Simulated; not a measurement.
# AlCo (Pm-3m): energy less the reference against strain, fitted and tested on a withheld row

System: AlCo (Pm-3m), 1 Al and 1 Co in the cell. From the study “AlCo (Pm-3m) under biaxial strain in the (001) plane”.

Method: DFT LDA, scalar-relativistic, plane waves, PAW; PAW set soft_1. Settings shared by all rows: cutoff 420 eV. The runs are without spin polarisation, although Co often carries a moment. The PAW files were made for PBE; the program adapts parts of them to the functional of the run, but their partial waves stay those of PBE, an approximation that was not tested in this session. Only the zone centre was solved, so an instability at another wavevector cannot show here.

Stress is positive in compression; energies are extrapolated to zero smearing, and E0 is that at rest; the edges not held and the atoms are relaxed in each cell; all runs use 16×16×16 k points and Methfessel-Paxton smearing of 0.2 eV.

The table, with one value held back:

```
strain (%)  energy less the reference (meV/atom)
        -4                                     ?
        -3                                 20.29
        -2                                  9.22
        -1                                  2.37
         0                                  0.00
         1                                  2.49
         2                                  9.85
         3                                 21.83
         4                                 38.19
```

Q: What energy less the reference should the row at strain = -4 % hold? Fit a suitable law to the other rows.

**Law.** Counted from rest, the energy starts with the square of the strain, and a cubic term holds the first anharmonic part. In symbols, E = c2 x² + c3 x³, x in %, with energy less the reference in meV/atom.

**Fit.** Least squares on 7 rows gives c2 = 2.327 and c3 = 0.019017.

```
strain (%)  computed     fit  computed − fit
        -3     20.29  20.430          -0.140
        -2      9.22   9.156           0.064
        -1      2.37   2.308           0.062
         1      2.49   2.346           0.144
         2      9.85   9.460           0.390
         3     21.83  21.456           0.374
         4     38.19  38.449          -0.259
```

The cubic term is positive, so stretching costs more than compression of the same size.

**Prediction.** At strain = -4 % the law predicts 36.015 meV/atom. The computed value is 35.87 meV/atom, 0.145 below the prediction. The row lies beyond the fitted rows, so this is an extrapolation. The miss is smaller than the rms residual of the fit, 0.241.

Wall times in the study that this comes from, which may hold more runs than are used here (LDA, AlCo, 2 atoms, cutoff 420 eV), all on 4 threads of AMD EPYC (Zen 3), shared host:

| run | k-mesh | runs | wall time |
| --- | --- | --- | --- |
| cell relaxation | 14×14×14 | 1 | 10 s |
| cell relaxation | 16×16×16 | 9 | 14 to 69 s each |
| DFPT phonons | 16×16×16 | 9 | 34 s to 1.9 min each |

[Logs are printed without paths, hosts, clocks, repeated set-up lines and the standing remarks that a program may print on its own settings, such as how far it seeks lower states.]

[Hosts, paths, dates, database ids (printed as entryN), source tags and the programs' standing remarks are cut or masked in the printed files.]
